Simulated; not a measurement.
# V_Si (0) in a 126-atom cell of Si3N4 (P6_3/m)

One charge state (0) of a vacancy in Si3N4 (P6_3/m), run in a cell of 126 host atoms with 1 Si taken out.

Main program and level: unnamed code; plane-wave PAW DFT, PBEsol and r2SCAN; relaxation and single points of a defect supercell.

Report form: the programs' logs are mostly left out.

### Step 1. The structure

The cell holds 125 atoms: 53 Si and 72 N. Its edges and angles: a = 13.206 Å, b = 13.206 Å, c = 8.731 Å, α = 90.0°, β = 90.0°, γ = 120.0°. It derives from Si3N4 (space group P6_3/m). Nearest the centre at fractional (0.353, 0.473, 0.583): N61 at 1.73 Å, N112 at 1.74 Å, N70 at 1.74 Å, N66 at 1.74 Å, Si85 at 2.91 Å, Si2 at 2.91 Å, Si55 at 3.00 Å, Si51 at 3.00 Å.

Known beforehand: the electronic dielectric constant, (4.29, 4.29, 4.37), and the static one, (8.29, 8.29, 8.25), from a response run on this crystal (DFPT, PBEsol) at that run's own cell.

The cell's shortest repeat is 8.7 Å.

The total moment is held at 2 μB.

### Step 2. Relaxation, PBEsol

Random displacements of about 0.05 Å break the site symmetry at the start, so that the relaxation can reach a distorted minimum if there is one. Forces are taken at one point at (¼, ¼, ¼). The moment is locked at 2 μB to get this spin state; other moments, where tried, are runs of their own.

Input file q0_M2.relax/input.yaml:

```yaml
crystal:
  lattice:
    - [11.43668588, 6.60297367, 0.0]
    - [-11.43668588, 6.60297367, 0.0]
    - [0.0, 0.0, 8.73076733]
  atoms:
    - { symbol: Si, position: [0.01950046, 0.80655545, 0.25] }
    - { symbol: Si, position: [0.3528338, 0.47322211, 0.25] }
    - { symbol: Si, position: [0.68616713, 0.13988878, 0.25] }
    - { symbol: Si, position: [0.21294502, 0.01950046, 0.08333333] }
    - { symbol: Si, position: [0.54627835, 0.68616713, 0.08333333] }
    - { symbol: Si, position: [0.87961168, 0.3528338, 0.08333333] }
    - { symbol: Si, position: [0.13988878, 0.45372165, 0.08333333] }
    - { symbol: Si, position: [0.47322211, 0.12038832, 0.08333333] }
    - { symbol: Si, position: [0.80655545, 0.78705498, 0.08333333] }
    - { symbol: Si, position: [0.19344455, 0.21294502, 0.25] }
    - { symbol: Si, position: [0.52677789, 0.87961168, 0.25] }
    - { symbol: Si, position: [0.86011122, 0.54627835, 0.25] }
    - { symbol: Si, position: [0.12038832, 0.6471662, 0.25] }
    - { symbol: Si, position: [0.45372165, 0.31383287, 0.25] }
    - { symbol: Si, position: [0.78705498, 0.98049954, 0.25] }
    - { symbol: Si, position: [0.31383287, 0.86011122, 0.08333333] }
    - { symbol: Si, position: [0.6471662, 0.52677789, 0.08333333] }
    - { symbol: Si, position: [0.98049954, 0.19344455, 0.08333333] }
    - { symbol: "N", position: [0.0, 0.66666667, 0.25] }
    - { symbol: "N", position: [0.33333333, 0.33333333, 0.25] }
    - { symbol: "N", position: [0.66666667, 0.0, 0.25] }
    - { symbol: "N", position: [0.0, 0.33333333, 0.08333333] }
    - { symbol: "N", position: [0.33333333, 0.0, 0.08333333] }
    - { symbol: "N", position: [0.66666667, 0.66666667, 0.08333333] }
    - { symbol: "N", position: [0.21345843, 0.45653274, 0.25] }
    - { symbol: "N", position: [0.54679176, 0.12319941, 0.25] }
    - { symbol: "N", position: [0.8801251, 0.78986608, 0.25] }
    - { symbol: "N", position: [0.09025902, 0.8801251, 0.08333333] }
    - { symbol: "N", position: [0.42359235, 0.54679176, 0.08333333] }
    - { symbol: "N", position: [0.75692569, 0.21345843, 0.08333333] }
    - { symbol: "N", position: [0.12319941, 0.57640765, 0.08333333] }
    - { symbol: "N", position: [0.45653274, 0.24307431, 0.08333333] }
    - { symbol: "N", position: [0.78986608, 0.90974098, 0.08333333] }
    - { symbol: "N", position: [0.21013392, 0.09025902, 0.25] }
    - { symbol: "N", position: [0.54346726, 0.75692569, 0.25] }
    - { symbol: "N", position: [0.87680059, 0.42359235, 0.25] }
    - { symbol: "N", position: [0.1198749, 0.21013392, 0.08333333] }
    - { symbol: "N", position: [0.45320824, 0.87680059, 0.08333333] }
    - { symbol: "N", position: [0.78654157, 0.54346726, 0.08333333] }
    - { symbol: "N", position: [0.24307431, 0.78654157, 0.25] }
    - { symbol: "N", position: [0.57640765, 0.45320824, 0.25] }
    - { symbol: "N", position: [0.90974098, 0.1198749, 0.25] }
    - { symbol: Si, position: [0.01950046, 0.80655545, 0.58333333] }
    - { symbol: Si, position: [0.68616713, 0.13988878, 0.58333333] }
    - { symbol: Si, position: [0.21294502, 0.01950046, 0.41666667] }
    - { symbol: Si, position: [0.54627835, 0.68616713, 0.41666667] }
    - { symbol: Si, position: [0.87961168, 0.3528338, 0.41666667] }
    - { symbol: Si, position: [0.13988878, 0.45372165, 0.41666667] }
    - { symbol: Si, position: [0.47322211, 0.12038832, 0.41666667] }
    - { symbol: Si, position: [0.80655545, 0.78705498, 0.41666667] }
    - { symbol: Si, position: [0.19344455, 0.21294502, 0.58333333] }
    - { symbol: Si, position: [0.52677789, 0.87961168, 0.58333333] }
    - { symbol: Si, position: [0.86011122, 0.54627835, 0.58333333] }
    - { symbol: Si, position: [0.12038832, 0.6471662, 0.58333333] }
    - { symbol: Si, position: [0.45372165, 0.31383287, 0.58333333] }
    - { symbol: Si, position: [0.78705498, 0.98049954, 0.58333333] }
    - { symbol: Si, position: [0.31383287, 0.86011122, 0.41666667] }
    - { symbol: Si, position: [0.6471662, 0.52677789, 0.41666667] }
    - { symbol: Si, position: [0.98049954, 0.19344455, 0.41666667] }
    - { symbol: "N", position: [0.0, 0.66666667, 0.58333333] }
    - { symbol: "N", position: [0.33333333, 0.33333333, 0.58333333] }
    - { symbol: "N", position: [0.66666667, 0.0, 0.58333333] }
    - { symbol: "N", position: [0.0, 0.33333333, 0.41666667] }
    - { symbol: "N", position: [0.33333333, 0.0, 0.41666667] }
    - { symbol: "N", position: [0.66666667, 0.66666667, 0.41666667] }
    - { symbol: "N", position: [0.21345843, 0.45653274, 0.58333333] }
    - { symbol: "N", position: [0.54679176, 0.12319941, 0.58333333] }
    - { symbol: "N", position: [0.8801251, 0.78986608, 0.58333333] }
    - { symbol: "N", position: [0.09025902, 0.8801251, 0.41666667] }
    - { symbol: "N", position: [0.42359235, 0.54679176, 0.41666667] }
    - { symbol: "N", position: [0.75692569, 0.21345843, 0.41666667] }
    - { symbol: "N", position: [0.12319941, 0.57640765, 0.41666667] }
    - { symbol: "N", position: [0.45653274, 0.24307431, 0.41666667] }
    - { symbol: "N", position: [0.78986608, 0.90974098, 0.41666667] }
    - { symbol: "N", position: [0.21013392, 0.09025902, 0.58333333] }
    - { symbol: "N", position: [0.54346726, 0.75692569, 0.58333333] }
    - { symbol: "N", position: [0.87680059, 0.42359235, 0.58333333] }
    - { symbol: "N", position: [0.1198749, 0.21013392, 0.41666667] }
    - { symbol: "N", position: [0.45320824, 0.87680059, 0.41666667] }
    - { symbol: "N", position: [0.78654157, 0.54346726, 0.41666667] }
    - { symbol: "N", position: [0.24307431, 0.78654157, 0.58333333] }
    - { symbol: "N", position: [0.57640765, 0.45320824, 0.58333333] }
    - { symbol: "N", position: [0.90974098, 0.1198749, 0.58333333] }
    - { symbol: Si, position: [0.01950046, 0.80655545, 0.91666667] }
    - { symbol: Si, position: [0.3528338, 0.47322211, 0.91666667] }
    - { symbol: Si, position: [0.68616713, 0.13988878, 0.91666667] }
    - { symbol: Si, position: [0.21294502, 0.01950046, 0.75] }
    - { symbol: Si, position: [0.54627835, 0.68616713, 0.75] }
    - { symbol: Si, position: [0.87961168, 0.3528338, 0.75] }
    - { symbol: Si, position: [0.13988878, 0.45372165, 0.75] }
    - { symbol: Si, position: [0.47322211, 0.12038832, 0.75] }
    - { symbol: Si, position: [0.80655545, 0.78705498, 0.75] }
    - { symbol: Si, position: [0.19344455, 0.21294502, 0.91666667] }
    - { symbol: Si, position: [0.52677789, 0.87961168, 0.91666667] }
    - { symbol: Si, position: [0.86011122, 0.54627835, 0.91666667] }
    - { symbol: Si, position: [0.12038832, 0.6471662, 0.91666667] }
    - { symbol: Si, position: [0.45372165, 0.31383287, 0.91666667] }
    - { symbol: Si, position: [0.78705498, 0.98049954, 0.91666667] }
    - { symbol: Si, position: [0.31383287, 0.86011122, 0.75] }
    - { symbol: Si, position: [0.6471662, 0.52677789, 0.75] }
    - { symbol: Si, position: [0.98049954, 0.19344455, 0.75] }
    - { symbol: "N", position: [0.0, 0.66666667, 0.91666667] }
    - { symbol: "N", position: [0.33333333, 0.33333333, 0.91666667] }
    - { symbol: "N", position: [0.66666667, 0.0, 0.91666667] }
    - { symbol: "N", position: [0.0, 0.33333333, 0.75] }
    - { symbol: "N", position: [0.33333333, 0.0, 0.75] }
    - { symbol: "N", position: [0.66666667, 0.66666667, 0.75] }
    - { symbol: "N", position: [0.21345843, 0.45653274, 0.91666667] }
    - { symbol: "N", position: [0.54679176, 0.12319941, 0.91666667] }
    - { symbol: "N", position: [0.8801251, 0.78986608, 0.91666667] }
    - { symbol: "N", position: [0.09025902, 0.8801251, 0.75] }
    - { symbol: "N", position: [0.42359235, 0.54679176, 0.75] }
    - { symbol: "N", position: [0.75692569, 0.21345843, 0.75] }
    - { symbol: "N", position: [0.12319941, 0.57640765, 0.75] }
    - { symbol: "N", position: [0.45653274, 0.24307431, 0.75] }
    - { symbol: "N", position: [0.78986608, 0.90974098, 0.75] }
    - { symbol: "N", position: [0.21013392, 0.09025902, 0.91666667] }
    - { symbol: "N", position: [0.54346726, 0.75692569, 0.91666667] }
    - { symbol: "N", position: [0.87680059, 0.42359235, 0.91666667] }
    - { symbol: "N", position: [0.1198749, 0.21013392, 0.75] }
    - { symbol: "N", position: [0.45320824, 0.87680059, 0.75] }
    - { symbol: "N", position: [0.78654157, 0.54346726, 0.75] }
    - { symbol: "N", position: [0.24307431, 0.78654157, 0.91666667] }
    - { symbol: "N", position: [0.57640765, 0.45320824, 0.91666667] }
    - { symbol: "N", position: [0.90974098, 0.1198749, 0.91666667] }
  host:
    repeats: [1, 1, 3]
    atoms:
      - { symbol: Si, position: [0.01950046, 0.80655545, 0.75] }
      - { symbol: Si, position: [0.3528338, 0.47322211, 0.75] }
      # ... 40 more atoms of the perfect host
basis:
  ecutwfc: 420
  xc_grid: 2
hamiltonian:
  xc: pbesol
  pseudopotentials: { kind: paw, paw: { folder: soft_1 }, xc_functional: pbe }
kpoints:
  mp_grid: { grid: [1, 1, 1], shift: [0.25, 0.25, 0.25] }
magnetization:
  spin_polarized: true
  initial_magnetization: 2
  spin_locking: { lock_magnetization: hard }
scf:
  occupations: { method: fixed }
  max_iter: 100
output:
  forces: true
  charged_corrections:
    epsilon: [4.29, 4.29, 4.37]
    static_epsilon: [8.29, 8.29, 8.25]
    defect_position: [0.352834, 0.473222, 0.583333]
relax:
  f_tol: 0.02
  max_steps: 80
  random_displacement: { amplitude: 0.05, seed: 8741 }
checkpoint:
  write: "../q0_M2.relax.run"
  compress: false
  write_wavefunctions: true
  write_every: 100000
```

On the command line:

```sh
$ dft run input.yaml --threads 4 --pin off --max-ram 15073MiB --backend cpu --events-out ev --progress --plain --runs-dir out
```

The job ended after 14 min (4 threads of Arm Neoverse V2, shared host; peak memory 5.5 GiB).

Step by step:

| step | energy less that of the first step (eV) | largest force component (eV/Å) |
| --- | --- | --- |
| 1 | 0.0000 | 3.5107 |
| 2 | -3.1737 | 2.2155 |
| 3 | -4.9699 | 0.5417 |
| 4 | -4.8535 | 1.5271 |
| 5 | -5.0248 | 0.1573 |
| 6 | -5.0315 | 0.0956 |
| 7 | -4.9896 | 0.3288 |
| 8 | -5.0377 | 0.0349 |
| 9 | -5.0384 | 0.0182 |

Relaxation steps 4, 7 were tried and not accepted.

The atoms that moved most (Å, from the sites as typed, ahead of the random displacement, the mean shift of all atoms taken out):

| atom | dx | dy | dz | length |
| --- | --- | --- | --- | --- |
| N66 | 0.030 | -0.197 | 0.010 | 0.199 |
| N61 | 0.068 | -0.028 | 0.124 | 0.144 |
| N70 | 0.058 | 0.046 | -0.082 | 0.110 |
| Si5 | -0.003 | -0.053 | -0.023 | 0.057 |
| Si85 | -0.009 | -0.029 | -0.048 | 0.057 |
| Si88 | 0.005 | -0.044 | -0.037 | 0.057 |
| Si55 | 0.019 | 0.052 | 0.004 | 0.056 |
| N29 | 0.010 | -0.047 | -0.024 | 0.054 |

The largest force component ends at 0.0182 eV/Å, within the tolerance of 0.02 eV/Å. The energy fell by 5.04 eV, counted from the randomly displaced start.

Neighbours of the ideal centre at the end:

| atom | distance (Å) |
| --- | --- |
| N112 | 1.783 |
| N61 | 1.810 |
| N70 | 1.836 |
| N66 | 1.841 |
| Si85 | 2.858 |
| Si2 | 2.898 |
| Si51 | 2.985 |
| Si88 | 3.003 |
| Si55 | 3.016 |
| Si48 | 3.045 |
| Si90 | 3.057 |

### Step 3. Single point

The relaxed structure is kept and the sampling changed to a 2×2×2 shifted mesh. This run also reports how far each state near the gap is spread, and the spin density at the nuclei.

The sampling is now a 2×2×2 shifted mesh.

Input file q0_M2.point/input.yaml:

```yaml
crystal:
  checkpoint: "../q0_M2.relax.run"
  host: checkpoint
basis:
  ecutwfc: 420
  xc_grid: 2
hamiltonian:
  xc: pbesol
  pseudopotentials: { kind: paw, paw: { folder: soft_1 }, xc_functional: pbe }
kpoints:
  mp_grid: { grid: [2, 2, 2], shift: [0.5, 0.5, 0.5] }
magnetization:
  spin_polarized: true
  initial_magnetization: 2
  spin_locking: { lock_magnetization: hard }
scf:
  occupations: { method: fermi_dirac, width: 0.01 }
  max_iter: 100
output:
  forces: true
  eigenvalues: true
  charged_corrections:
    epsilon: [4.29, 4.29, 4.37]
    static_epsilon: [8.29, 8.29, 8.25]
    defect_position: [0.352834, 0.473222, 0.583333]
  eigenstates: { localisation: true }
  populations: true
  efg: {}
  band_densities: [{ bands: [v1, v1] }, { bands: [c1, c1] }]
  write_density: true
  write_potential: true
  volumetric_format: npy
checkpoint:
  read: "../q0_M2.relax.run"
  write: "../q0_M2.point.run"
  compress: false
  write_wavefunctions: false
  write_every: 100000
```

Run time: 11 min. Hardware: 4 threads; peak memory 9.8 GiB; 41 min of CPU time.

Under PBEsol at a 2×2×2 shifted mesh the largest force component on this structure is 0.13 eV/Å, so it isn't at rest in these settings.

From eigenstates.tsv, first k-point; energies on the run's zero. The participation number counts the atoms that a state is spread over, of 125; bands count from 0.

| spin | band | energy (eV) | occupation | participation | largest share on | share |
| --- | --- | --- | --- | --- | --- | --- |
| down | 279 | 7.449 | 1.00 | 29.4 | N65 | 0.08 |
| down | 280 | 7.506 | 1.00 | 29.4 | N70 | 0.09 |
| down | 281 | 7.562 | 1.00 | 34.3 | N60 | 0.07 |
| down | 282 | 7.579 | 1.00 | 42.9 | N112 | 0.09 |
| down | 283 | 7.709 | 1.00 | 31.5 | N112 | 0.10 |
| down | 284 | 7.800 | 1.00 | 15.0 | N112 | 0.17 |
| down | 285 | 8.154 | 0.00 | 5.7 | N61 | 0.37 |
| down | 286 | 8.199 | 0.00 | 6.8 | N61 | 0.32 |
| down | 287 | 8.271 | 0.00 | 6.8 | N66 | 0.31 |
| down | 288 | 12.472 | 0.00 | 92.2 | Si3 | 0.02 |
| down | 289 | 12.564 | 0.00 | 110.5 | Si52 | 0.02 |
| up | 281 | 7.448 | 1.00 | 29.0 | N112 | 0.14 |
| up | 282 | 7.476 | 1.00 | 26.8 | N70 | 0.14 |
| up | 283 | 7.535 | 1.00 | 32.3 | N23 | 0.07 |
| up | 284 | 7.571 | 1.00 | 34.0 | N70 | 0.12 |
| up | 285 | 7.637 | 1.00 | 38.0 | N66 | 0.06 |
| up | 286 | 7.703 | 1.00 | 19.0 | N70 | 0.17 |
| up | 287 | 7.944 | 0.00 | 4.8 | N70 | 0.45 |
| up | 288 | 12.467 | 0.00 | 92.3 | Si3 | 0.02 |
| up | 289 | 12.557 | 0.00 | 110.6 | Si52 | 0.02 |
| up | 290 | 12.587 | 0.00 | 91.4 | Si99 | 0.03 |
| up | 291 | 12.749 | 0.00 | 77.4 | Si98 | 0.03 |

Under PBEsol at the first k-point of a 2×2×2 shifted mesh, the highest filled state is spin down, spread over 15 of 125 atoms, and the lowest empty one, 0.14 eV above it, is spin up, spread over 5 of 125 atoms.

Löwdin populations of the atoms near the centre, and their excess over far atoms of the same element, which can also hold differences between inequivalent host sites (the log counts sites from 0):

| atom | distance from the centre (Å) | electrons | excess |
| --- | --- | --- | --- |
| N112 | 1.78 | 5.705 | -0.196 |
| N61 | 1.81 | 5.567 | -0.335 |
| N70 | 1.84 | 5.708 | -0.194 |
| N66 | 1.84 | 5.683 | -0.218 |
| Si85 | 2.86 | 2.653 | 0.009 |
| Si2 | 2.90 | 2.657 | 0.013 |
| Si51 | 2.99 | 2.651 | 0.007 |
| Si88 | 3.00 | 2.658 | 0.014 |

The largest moments in the atoms' spheres: N61 0.61, N66 0.36, N112 0.35, N70 -0.21, N118 0.05, N63 0.05 μB.

Isotropic hyperfine couplings from the contact spin densities (Fermi contact term with core polarisation, no dipolar part), the largest:

| atom | isotope | distance from the centre (Å) | contact spin density (e/Å³) | A (MHz) |
| --- | --- | --- | --- | --- |
| N61 | 14N | 1.81 | 1.24 | 29.8 |
| N112 | 14N | 1.78 | 0.910 | 21.8 |
| N66 | 14N | 1.84 | 0.575 | 13.8 |
| Si51 | 29Si | 2.99 | -0.200 | 13.2 |
| Si85 | 29Si | 2.86 | -0.164 | 10.8 |
| Si55 | 29Si | 3.02 | -0.157 | 10.3 |
| Si90 | 29Si | 3.06 | -0.151 | 10.0 |
| Si48 | 29Si | 3.04 | -0.120 | 7.9 |
| Si46 | 29Si | 3.07 | 0.118 | -7.8 |
| Si2 | 29Si | 2.90 | 0.0889 | -5.9 |

(Continued in part 2 of 2.)

[Logs are printed without paths, hosts, clocks, repeated set-up lines and the standing remarks that a program may print on its own settings, such as how far it seeks lower states.]

[Hosts, paths, dates, database ids (printed as entryN), source tags and the programs' standing remarks are cut or masked in the printed files.]

[A defect's name tells the site on which it was built; relaxed atoms can leave that site.]

[For some hosts the program warned that the k-mesh of the response run may be too coarse for force constants and the static dielectric constant; such warnings are not shown here.]
